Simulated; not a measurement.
# Cost against accuracy in the optics of HgSe (model structure), part 2 of 2

How far do the settings move the optical read-outs of HgSe (model structure)? The structure is a model built here, which may or may not match a known phase.

DFT, PBE, plane-wave PAW, default files, scalar-relativistic, independent-particle optical response without local fields.

So far. Step 4 (PBE on a coarse mesh, 5×5×1): The static polarisability goes from 4.91 to 5.83 Å and the least direct gap goes from 0.498 to 0.480 eV, in 13 % of the base run's time. The lines are 0.15 eV wide here and 0.05 eV there, which moves peaks by itself. Step 5 (Hybrid HSE06): Against “PBE on a coarse mesh, 5×5×1”: The static polarisability goes from 5.83 to 3.26 Å and the least direct gap goes from 0.480 to 1.35 eV, at 158 times that run's time.

In doubt: masses and optical values from hybrid runs of this build are listed as unsure, which bears on optical spectra.

## (6) Line width, 0.2 eV

Only the lines' width or shape changes, not the transitions.

This step: DFT, PBE, plane-wave PAW, default files, scalar-relativistic, independent-particle optical response without local fields.

input.yaml

```yaml
crystal:
  lattice:
    - [4.5620580743, 0.0, 0.0]
    - [0.0, 4.5620580743, 0.0]
    - [0.0, 0.0, 18.23]
  atoms:
    - { symbol: Hg, position: [0.0, 0.5, 0.5] }
    - { symbol: Hg, position: [0.5, 0.0, 0.5] }
    - { symbol: Se, position: [0.0, 0.0, 0.4113927681] }
    - { symbol: Se, position: [0.5, 0.5, 0.5886072319] }
kpoints:
  mp_grid: { grid: [6, 6, 1] }
scf:
  occupations: { method: fixed }
hamiltonian:
  xc: pbe
  pseudopotentials: { kind: paw }
output:
  optics:
    e_range: [0, 10]
    de: 0.05
    sigma: 0.2
    nscf_kmesh: { grid: [10, 10, 1] }
    bands: { spectra_wanted_up_to: 10 }
```

Started as:

```sh
$ dft run input.yaml --threads 4 --pin off --max-ram 8192MiB --backend cpu --events-out ev --progress --plain --runs-dir out
```

Numbers of over 12 decimals in the logs are rounded to 6 here.

What it wrote:

```text
[...]
Crystal: 4 atoms, lattice volume = 379.410 Å³
Basis set: ecut = 420 eV, 7421 PW (Γ)
Bands: 44, of which v1, the nominal top of the filled ones, is band 36 counted from 1 (35 counted from 0)
[...]
k-points: 10 of 36
[...]
SCF 1 converged in 10 iterations: F = -38564.996379 eV  dr2 = 3.07e-12
[...]
SCF converged after 10 iterations
Free energy (F): -38564.996379 eV
[...]
Fermi energy:    -1.612188 eV
[...]
(head of the table of spectra)
# eps_inf(xx yy zz) = 4.397636 4.397636 3.351836
# eps_inf_bands = all
# eps_inf_summed_bands(xx yy zz) = 4.312617 4.312617 3.265382
# eps_inf_completed(xx yy zz) = 4.397636 4.397636 3.351836
# k_sum = mesh_cells
# eps2_relative_error = 0.0011
# eps_inf_relative_error = 0.0039
# f_sum_n_eff(xx yy zz) = 22.005518 22.005518 21.772659 of n_electrons = 72.000000
# f_sum_n_eff_momentum_only(xx yy zz) = 17.555615 17.555615 17.373587
# n_bands = 75
# n_bands_set_by = photon_energy
# valid_up_to_ev = 14.265422
# evaluated_top_ev = 131.150000
# all_electron_strengths = true
# band_completion = completed
# lanczos_steps = 11
# wanted_up_to_ev = 10.000000
# change_inside_cells = 0.0019 (estimated)
```

It took 23 s on 4 threads of Intel Xeon Platinum 8559C (Emerald Rapids), shared host; peak memory 1.6 GiB.

Numbers from this step:

* static polarisability along x: 4.929 Å
* onset (0.5 % absorbance, or the direct gap if higher): 1.189 eV
* strongest absorbance peak: 6.019 eV
* peak absorbance: 18.82 %
* least direct gap on the mesh: 0.4982 eV
* bands summed: 75
* spectra valid up to: 14.27 eV
* program's estimate of the k-sum error in Im epsilon: 0.11 %
* electrons in the f-sum: 22.01

The absorbance of the free sheet has structure finer than the step of the table below, so its rows give means over 0.25 eV, whole bins alone (the curve runs from 0 to 10 eV). Peaks (eV: height): base run 2.600: 17.1, 6.150: 21.4, 7.750: 11.8; line width, 0.2 eV 2.550: 14.3, 6.000: 18.8, 7.850: 9.55.

The runs together. Table of absorbance of the free sheet by photon energy; means over each step:

```
photon energy (eV)  base run (%)  line width, 0.2 eV (%)
              0.75        1.5e-4                  7.4e-4
              1.00       0.00163                  0.0683
              1.25         0.782                   0.919
              1.50          2.66                    2.43
              1.75          3.24                    3.38
              2.00          4.97                    5.64
              2.25          11.1                    10.5
              2.50          14.5                    13.8
              2.75          12.1                    12.1
              3.00          7.27                    7.81
              3.25          5.37                    5.56
              3.50          4.32                    4.41
              3.75          3.68                    3.73
              4.00          3.21                    3.24
              4.25          2.80                    2.81
              4.50          2.37                    2.48
              4.75          2.67                    2.86
              5.00          4.33                    4.50
              5.25          7.50                    7.85
              5.50          12.9                    12.9
              5.75          17.6                    17.1
              6.00          19.1                    18.6
              6.25          16.3                    16.1
              6.50          10.9                    11.5
              6.75          9.68                    9.88
              7.00          9.17                    8.86
              7.25          6.77                    7.11
              7.50          6.42                    7.10
              7.75          9.95                    9.12
              8.00          8.97                    9.29
              8.25          8.87                    8.50
              8.50          6.54                    6.82
              8.75          5.81                    5.87
              9.00          5.18                    4.88
              9.25          2.91                    3.26
              9.50          2.55                    2.61
              9.75          2.57                    2.60
```

The static polarisability goes from 4.91 to 4.93 Å, the least direct gap stays at 0.498 eV, the onset goes from 1.26 to 1.19 eV and the strongest peak goes from 6.14 to 6.02 eV, at about the same cost.

## (7) Scissors of 0.8 eV

A scissors shift moves all empty bands up rigidly, as a cheap stand-in for the quasiparticle correction.

Edit input.yaml of step 6 so:

```diff
@@ -21,3 +21,4 @@
     de: 0.05
-    sigma: 0.2
+    sigma: 0.05
+    scissors: 0.8
     nscf_kmesh: { grid: [10, 10, 1] }
```

What it wrote:

```text
[...]
Crystal: 4 atoms, lattice volume = 379.410 Å³
Basis set: ecut = 420 eV, 7421 PW (Γ)
Bands: 44, of which v1, the nominal top of the filled ones, is band 36 counted from 1 (35 counted from 0)
[...]
k-points: 10 of 36
[...]
SCF 1 converged in 10 iterations: F = -38564.996379 eV  dr2 = 3.07e-12
[...]
SCF converged after 10 iterations
Free energy (F): -38564.996379 eV
[...]
Fermi energy:    -1.612188 eV
[...]
(head of the table of spectra)
# eps_inf(xx yy zz) = 3.677414 3.677414 2.926262
# eps_inf_bands = all
# eps_inf_summed_bands(xx yy zz) = 3.584562 3.584562 2.832657
# eps_inf_completed(xx yy zz) = 3.677414 3.677414 2.926262
# k_sum = mesh_cells
# eps2_relative_error = 0.0009
# eps_inf_relative_error = 0.0038
# f_sum_n_eff(xx yy zz) = 20.890023 20.890023 20.665823 of n_electrons = 72.000000
# f_sum_n_eff_momentum_only(xx yy zz) = 16.761529 16.761529 16.544459
# n_bands = 68
# n_bands_set_by = photon_energy
# valid_up_to_ev = 14.414150
# evaluated_top_ev = 129.700000
# all_electron_strengths = true
# band_completion = completed
# lanczos_steps = 12
# wanted_up_to_ev = 10.000000
# change_inside_cells = 0.0013 (estimated)
```

It took 24 s on 4 threads; peak memory 1.5 GiB; 92 s of CPU time.

Numbers from this step:

| Property | Result |
| --- | --- |
| static polarisability along x | 3.884 Å |
| onset (0.5 % absorbance, or the direct gap if higher) | 2.055 eV |
| strongest absorbance peak | 6.936 eV |
| peak absorbance | 23.58 % |
| least direct gap on the mesh | 1.298 eV |
| bands summed | 68 |
| spectra valid up to | 14.41 eV |
| program's estimate of the k-sum error in Im epsilon | 0.09 % |
| electrons in the f-sum | 20.89 |

The absorbance of the free sheet has structure finer than the step of the table below, so its rows give means over 0.25 eV, whole bins alone (the curve runs from 0 to 10 eV). Peaks (eV: height): base run 2.600: 17.1, 6.150: 21.4, 7.750: 11.8; scissors of 0.8 eV 3.400: 21.1, 6.950: 23.4, 8.550: 12.8.

The runs together. The absorbance of the free sheet by photon energy; means over each step:

```
photon energy (eV)  base run (%)  scissors of 0.8 eV (%)
              1.00       0.00163                       0
              1.25         0.782                       0
              1.50          2.66                  1.7e-4
              1.75          3.24                 0.00167
              2.00          4.97                   0.562
              2.25          11.1                    3.87
              2.50          14.5                    4.44
              2.75          12.1                    6.10
              3.00          7.27                    12.7
              3.25          5.37                    17.4
              3.50          4.32                    16.9
              3.75          3.68                    9.75
              4.00          3.21                    6.98
              4.25          2.80                    5.47
              4.50          2.37                    4.57
              4.75          2.67                    3.94
              5.00          4.33                    3.41
              5.25          7.50                    2.88
              5.50          12.9                    2.89
              5.75          17.6                    4.57
              6.00          19.1                    7.43
              6.25          16.3                    13.2
              6.50          10.9                    18.9
              6.75          9.68                    20.7
              7.00          9.17                    19.6
              7.25          6.77                    12.6
              7.50          6.42                    10.8
              7.75          9.95                    10.5
              8.00          8.97                    7.83
              8.25          8.87                    6.88
              8.50          6.54                    10.3
              8.75          5.81                    9.86
              9.00          5.18                    10.0
              9.25          2.91                    7.37
              9.50          2.55                    6.48
              9.75          2.57                    5.93
```

The static polarisability goes from 4.91 to 3.88 Å, the least direct gap goes from 0.498 to 1.30 eV, the onset goes from 1.26 to 2.06 eV and the strongest peak goes from 6.14 to 6.94 eV, at about the same cost.

## (8) A changed input

In this try the input is made faulty on purpose, to show what that does.

Edit input.yaml of step 7 so:

```diff
@@ -14,2 +14,3 @@
   occupations: { method: fixed }
+  max_iter: 60
 hamiltonian:
@@ -20,5 +21,4 @@
     e_range: [0, 10]
-    de: 0.05
+    de: 0.5
     sigma: 0.05
-    scissors: 0.8
     nscf_kmesh: { grid: [10, 10, 1] }
```

What it wrote:

```text
[...]
Crystal: 4 atoms, lattice volume = 379.410 Å³
Basis set: ecut = 420 eV, 7421 PW (Γ)
Bands: 44, of which v1, the nominal top of the filled ones, is band 36 counted from 1 (35 counted from 0)
Symmetry: 16 space group operations
[...]
k-points: 10 of 36
[...]
SCF iter   1: F=—  HF=-38564.999555 eV  |F-HF|=—  |Δ(HF+E_count)|=         —  Δρ=2.18e-3  dr2=3.28e-2  ethr=1.77e-3  ⟨swp⟩=5.1  Hψ=1544  notcnv=0  defer=58
[...]
SCF iter  10: F=-38564.996379 eV  HF=-38564.996379 eV  |F-HF|=2.18e-11  |Δ(HF+E_count)|=  2.91e-11  Δρ=2.72e-8  dr2=3.07e-12  ethr=1.00e-12  ⟨swp⟩=17.6  Hψ=2154  notcnv=0
SCF 1 converged in 10 iterations: F = -38564.996379 eV  dr2 = 3.07e-12
[...]
NSCF: frozen V_eff on 21 k-points
[...]
output.optics: what the bands over the 72 summed would add to eps1, eps2 and the energy-loss function is held between a lower and an upper bound (12 Lanczos steps). eps1, eps2 and their loss function (loss_summed_bands) are given on every row as the summed bands alone make them. Along an axis, on a row where the two bounds hold the loss function to about 1 % of the greater of itself and 0.5 % of |1/eps|, its cell (loss_completed) is given, with the completed eps1 and eps2 that it is formed of (a cell that is left empty reads nan in the table and null in the record). The two bounds hold it so along every axis on all 21 rows up to 10.000 eV. [rest of the remark cut]
SCF converged after 10 iterations
Free energy (F): -38564.996379 eV
[...]
Internal energy: -38564.996379 eV  (E = F + TS)
E sigma→0 (E₀):  -38564.996379 eV
Fermi energy:    -1.612188 eV
[...]
--- Band table (eV; the first three rows and the last of 10) ---
  k-point 0: bands = [... 32 lower, -3.3011, -1.8682, -1.6122, -1.6122, -1.1140, -0.3112, 1.6605, 3.8943, ... 4 higher]
  k-point 1: bands = [... 32 lower, -3.0804, -1.9638, -1.9169, -1.6563, -0.4836, -0.0105, 2.2988, 3.6001, ... 4 higher]
  k-point 2: bands = [... 32 lower, -2.5990, -2.3324, -2.1037, -1.8132, -0.1096, 0.2370, 3.4727, 4.1309, ... 4 higher]
  k-point 9: bands = [... 32 lower, -3.5228, -3.5228, -3.3330, -3.3330, 1.3086, 1.3086, 2.4542, 2.4542, ... 4 higher]
```

Wall time 25 s (4 threads); peak memory 1.5 GiB.

In the SCF lines HF is the Harris–Foulkes energy and dr2 the Hartree energy of the density residual, in eV; the loop may stop once dr2 is under the threshold and the program's other checks hold. Hψ counts applications of the Hamiltonian.

The run finished. A setting was moved off its sound value on purpose, so it serves as a test and not as the result.

The fault put into the input: rows far coarser than the lines (output.optics.de = 0.5).

The base run's input doesn't have this fault.

## (9) Cost and result

Missteps, static runs and runs along another axis are left out of this table.

Times are for 4 threads of Intel Xeon Platinum 8559C (Emerald Rapids), shared host. Results by setting:

```
no.                                            run  least direct gap on the mesh (eV)  static polarisability along x (Å)     time  memory (GiB)
  1                                       spectrum                             0.4982                              4.915     25 s           1.6
  2  PBE on a coarse mesh, 5×5×1 (k not converged)                             0.4801                              5.828    3.2 s          0.81
  3                 hybrid HSE06 (k not converged)                              1.354                              3.264  8.4 min           4.5
  4                             line width, 0.2 eV                             0.4982                              4.929     23 s           1.6
  5                             scissors of 0.8 eV                              1.298                              3.884     24 s           1.5
```

## (10) Summary of results

| Property | Result |
| --- | --- |
| static polarisability along x | 4.91 Å |
| onset (0.5 % absorbance, or the direct gap if higher) | 1.26 eV |
| strongest absorbance peak | 6.14 eV |
| peak absorbance | 21.5 % |

**Reading.** The static polarisability, missteps apart, moves most in “hybrid HSE06, against PBE on a coarse mesh, 5×5×1” (-44 %), “scissors of 0.8 eV” (-21 %) and “PBE on a coarse mesh, 5×5×1” (+19 %). It changes by under 1 % in “line width, 0.2 eV”. The absorbance passes 0.5 % only at 1.26 eV, 0.77 eV above the least direct gap: the lowest transitions are weak or forbidden for this polarisation, or few states take part. Across the runs of step 9 the least direct gap on the mesh runs from 0.480 eV (PBE on a coarse mesh, 5×5×1 (k not converged)) to 1.35 eV (hybrid HSE06 (k not converged)), while the wall time spans a factor of 158. Excitons and phonon-assisted transitions are missing, and so are local fields; PBE gaps are as a rule too small, which pulls the onset down and the polarisability up, while the missing spin-orbit coupling works the other way with such heavy atoms. In the base run ε includes the program's bounded estimate of what the bands above those summed add. Spin-orbit coupling is left out although heavy atoms are present. In the base run the cell is 18.2 Å high, and the in-plane polarisability is (ε − 1) times that height over 4π; a run in another cell uses its own height.

[Logs are printed without paths, hosts, clocks, repeated set-up lines and the standing remarks that a program may print on its own settings, such as how far it seeks lower states.]

[Hosts, paths, dates, database ids (printed as entryN), source tags and the programs' standing remarks are cut or masked in the printed files.]
